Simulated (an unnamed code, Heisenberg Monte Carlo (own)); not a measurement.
# CuF2: checking a spin model with pencil and paper

Task: from a short table of exchange couplings for CuF2, derive the molecular field and what follows from it.

Main program and level: unnamed code; PBE with U = 6 eV on Cu d; plane-wave spin-polarised DFT, collinear, default PAW files, exchange couplings from one run's states.

### 1. The starting structure

The structure is monoclinic, space group P2_1/c (No. 14). Conventional cell: a = 3.320 Å, b = 4.540 Å, c = 5.343 Å, α = 90.00°, β = 121.44°, γ = 90.00°. Cu has 6 F at 1.91 to 2.31 Å nearest. Nearest to F lie 3 Cu at 1.91 to 2.31 Å. Farther neighbours and most contacts between anions are not listed.

### 2. The couplings

File input.yaml:

```yaml
crystal:
  lattice:
    - [6.64, 0.0, 0.0]
    - [0.0, 4.54, 0.0]
    - [-2.7868682953, 0.0, 4.5589330534]
  atoms:
    - { symbol: Cu, position: [0.0, 0.0, 0.0], spin: 0.8 }
    - { symbol: Cu, position: [0.5, 0.0, 0.0], spin: -0.8 }
    - { symbol: Cu, position: [0.0, 0.5, 0.5], spin: -0.8 }
    - { symbol: Cu, position: [0.5, 0.5, 0.5], spin: 0.8 }
    - { symbol: F, position: [0.128, 0.3, 0.3] }
    - { symbol: F, position: [0.628, 0.3, 0.3] }
    - { symbol: F, position: [0.372, 0.8, 0.2] }
    - { symbol: F, position: [0.872, 0.8, 0.2] }
    - { symbol: F, position: [0.372, 0.7, 0.7] }
    - { symbol: F, position: [0.872, 0.7, 0.7] }
    - { symbol: F, position: [0.128, 0.2, 0.8] }
    - { symbol: F, position: [0.628, 0.2, 0.8] }
magnetization:
  spin_polarized: true
kpoints:
  mp_grid: { grid: [4, 6, 6] }
  band_path:
    path:
      - [0.0, 0.0, 0.0]
      - [0.0, 0.5, 0.0]
      - [0.5, 0.5, 0.0]
      - [0.5, 0.0, 0.0]
      - [0.0, 0.0, 0.0]
      - [0.0, 0.0, 0.5]
      - [0.0, 0.5, 0.5]
    npoints: 11
hamiltonian:
  xc: pbe
  hubbard:
    sites: [{ species: Cu, l: d, u_eff: 6.0, starting_ns: occupation_matrices }]
scf:
  occupations: { method: fermi_dirac, width: 0.02 }
  lower_state_search: "off"
output:
  write_bands: true
  eigenstates:
    nscf_kmesh: { grid: [4, 6, 6] }
    top_band: c132
    exchange_couplings: { magnetic: [{ species: Cu }] }
checkpoint:
  read: ground.run
```

Started as:

```console
$ dft run input.yaml --threads 4 --pin off --max-ram 8192MiB --backend cpu --events-out ev --progress --plain --runs-dir out
```

Numbers of over 12 decimals in the logs are rounded to 6 here.

The log of the run:

```text
[...]
k-point 0 ↑: bands = [... 62 lower, 3.9055, 4.3812, 4.5196, 4.5902, 7.9501, 7.9847, 9.5432, 14.2481, ... 12 higher]
  k-point 1 ↑: bands = [... 62 lower, 3.8367, 4.3203, 4.4554, 4.4560, 7.9015, 7.9080, 9.9308, 14.0505, ... 12 higher]
  k-point 2 ↑: bands = [... 62 lower, 3.8547, 4.0162, 4.2731, 4.2829, 7.7635, 7.7857, 10.9089, 13.4166, ... 12 higher]
  k-point 55 ↓: bands = [... 62 lower, 3.8957, 3.8957, 4.2578, 4.2578, 7.6706, 7.6706, 13.5943, 13.5943, ... 12 higher]
Occupation matrices written to <dir>
[key lines of the parts left out:]
SCF converged after 11 iterations
Magnetization: 0.0000 μB (66.0000 up, 66.0000 down)
Free energy (F): -32960.210038 eV
Fermi energy:    6.099650 eV
```

The job ended after 12 min (4 threads of Intel Xeon Platinum 8488C (Sapphire Rapids), shared host; peak memory 2.6 GiB).

This run about the antiferromagnetic state, at constrained moments, gave the couplings below. The convention is E = −Σ J_ij e_i·e_j over ordered pairs of unit vectors, so every pair counts twice and J > 0 favours parallel moments. The Cu atoms that carry the moments see the same couplings, so one of them stands for all; s is +1 for neighbours whose moment is parallel in this state and −1 for opposed ones.

```
distance (Å)  neighbours z   s   J (meV)
        3.32             2  -1    0.0999
        3.51             4  -1      -2.8
        3.75             4  +1     0.113
        4.54             2  +1    0.0592
        4.59             2  -1  -0.00026
        5.34             2  +1   -0.0765
        5.62             2  -1    -0.114
        5.62             2  -1   0.00049
        5.71             4  +1   0.00718
        5.97             2  +1   0.00143
        6.15             4  -1   0.00049
        6.46             2  -1    -0.269
        6.46             2  -1   0.00084
```

Shells beyond 6.46 Å are left out: from this cut on the running sum stays, over the next shells, within 2.5 % of the sum out to 9.2 Å, so closeness to the program's value is partly built in; the exercise shows the formula.

### 3. Mean-field temperature

In mean field each spin sees h = 2 J₀ m along its own direction, with J₀ = Σ z s J (the 2 comes from counting each pair twice). For classical unit spins m = coth x − 1/x with x = h/k_BT, which is x/3 for small x, so order sets in at k_BT = 2 J₀/3.

| distance (Å) | z × s × J | term (meV) | running J₀ (meV) | 2 J₀/3k_B (K) |
| --- | --- | --- | --- | --- |
| 3.32 | 2 × (-1) × (0.0999) | -0.200 | -0.200 | -1.55 |
| 3.51 | 4 × (-1) × (-2.8) | 11.2 | 11.0 | 85.1 |
| 3.75 | 4 × (+1) × (0.113) | 0.452 | 11.5 | 88.6 |
| 4.54 | 2 × (+1) × (0.0592) | 0.118 | 11.6 | 89.5 |
| 4.59 | 2 × (-1) × (-0.00026) | 5.2e-4 | 11.6 | 89.5 |
| 5.34 | 2 × (+1) × (-0.0765) | -0.153 | 11.4 | 88.3 |
| 5.62 | 2 × (-1) × (-0.114) | 0.228 | 11.6 | 90.1 |
| 5.62 | 2 × (-1) × (0.00049) | -9.8e-4 | 11.6 | 90.1 |
| 5.71 | 4 × (+1) × (0.00718) | 0.0287 | 11.7 | 90.3 |
| 5.97 | 2 × (+1) × (0.00143) | 0.00286 | 11.7 | 90.3 |
| 6.15 | 4 × (-1) × (0.00049) | -0.00196 | 11.7 | 90.3 |
| 6.46 | 2 × (-1) × (-0.269) | 0.538 | 12.2 | 94.5 |
| 6.46 | 2 × (-1) × (0.00084) | -0.00168 | 12.2 | 94.5 |

With k_B = 0.08617 meV/K: T = 2 × 12.21 / (3 × 0.08617) = 94.5 K. The program, summing all shells, gives 95.6 K.

### 4. A check against total energies

The energy of a collinear order is −Σ z s J a spin, with the signs s of that order. Summed by program over every pair out to 9.2 Å, against the free energies of self-consistent runs at a smearing of 0.02 eV (meV a magnetic atom, above «antiferro q=(1/2,0,0) +−−+»; q in fractions of the reciprocal vectors of the smallest cell):

| typed order | from the couplings | self-consistent | largest moment (μB) |
| --- | --- | --- | --- |
| antiferro +− | 2.08 | 2.08 | 0.78 |
| antiferro q=(0,1/2,0) +−+− | 11.8 | 11.6 | 0.79 |
| antiferro q=(1/2,1/2,1/2) +−+− | 12.1 | 12.0 | 0.79 |
| antiferro q=(0,1/2,1/2) +−+− | 12.3 | 12.2 | 0.79 |
| ferro ++ | 23.6 | 24.6 | 0.80 |

### 5. What came out

```yaml
j0_from_the_table: 12.2 meV
mean_field_temperature_by_hand: 94.5 K
mean_field_temperature_of_the_program: 95.6 K
```

The table gives J₀ = 12.2 meV and a mean-field temperature of 94.5 K, 1.2 % from the program's value. Summed by distance, the neighbours at 3.51 Å support the order most, with 11.2 meV. The couplings miss the energies of the other orders by up to 4 %; leaving out the last 1 Å of pairs moves the sums by up to 0.0150 meV. Fluctuations lower the estimate: 56.7 K by Tyablikov, 59.3 K by Monte Carlo (own code), smoothed heat-capacity peak and 62.9 K by its susceptibility peak, against 95.6 K in mean field.

**Limits.** This exercise is set only for crystals whose listed pairs give the program's mean-field value within 4 %, so that agreement is no test of the method. Temperatures are for classical spins of fixed length. The cell is a database entry; whether it is the phase that this substance takes at low temperature was not checked, so the results belong to this structure alone. The program's own search for lower states was off in the run that this rests on.

[Logs and program files are shortened in this print: banners, set-up blocks, solver, clock and traceback lines can be left out without a mark of their own.]

[Logs are printed without paths, hosts, clocks, repeated set-up lines and the standing remarks that a program may print on its own settings, such as how far it seeks lower states.]

[Hosts, paths, dates, database ids (printed as entryN), source tags and the programs' standing remarks are cut or masked in the printed files.]

[Where a cell is said to come from a database of computed structures, the database is the Materials Project.]
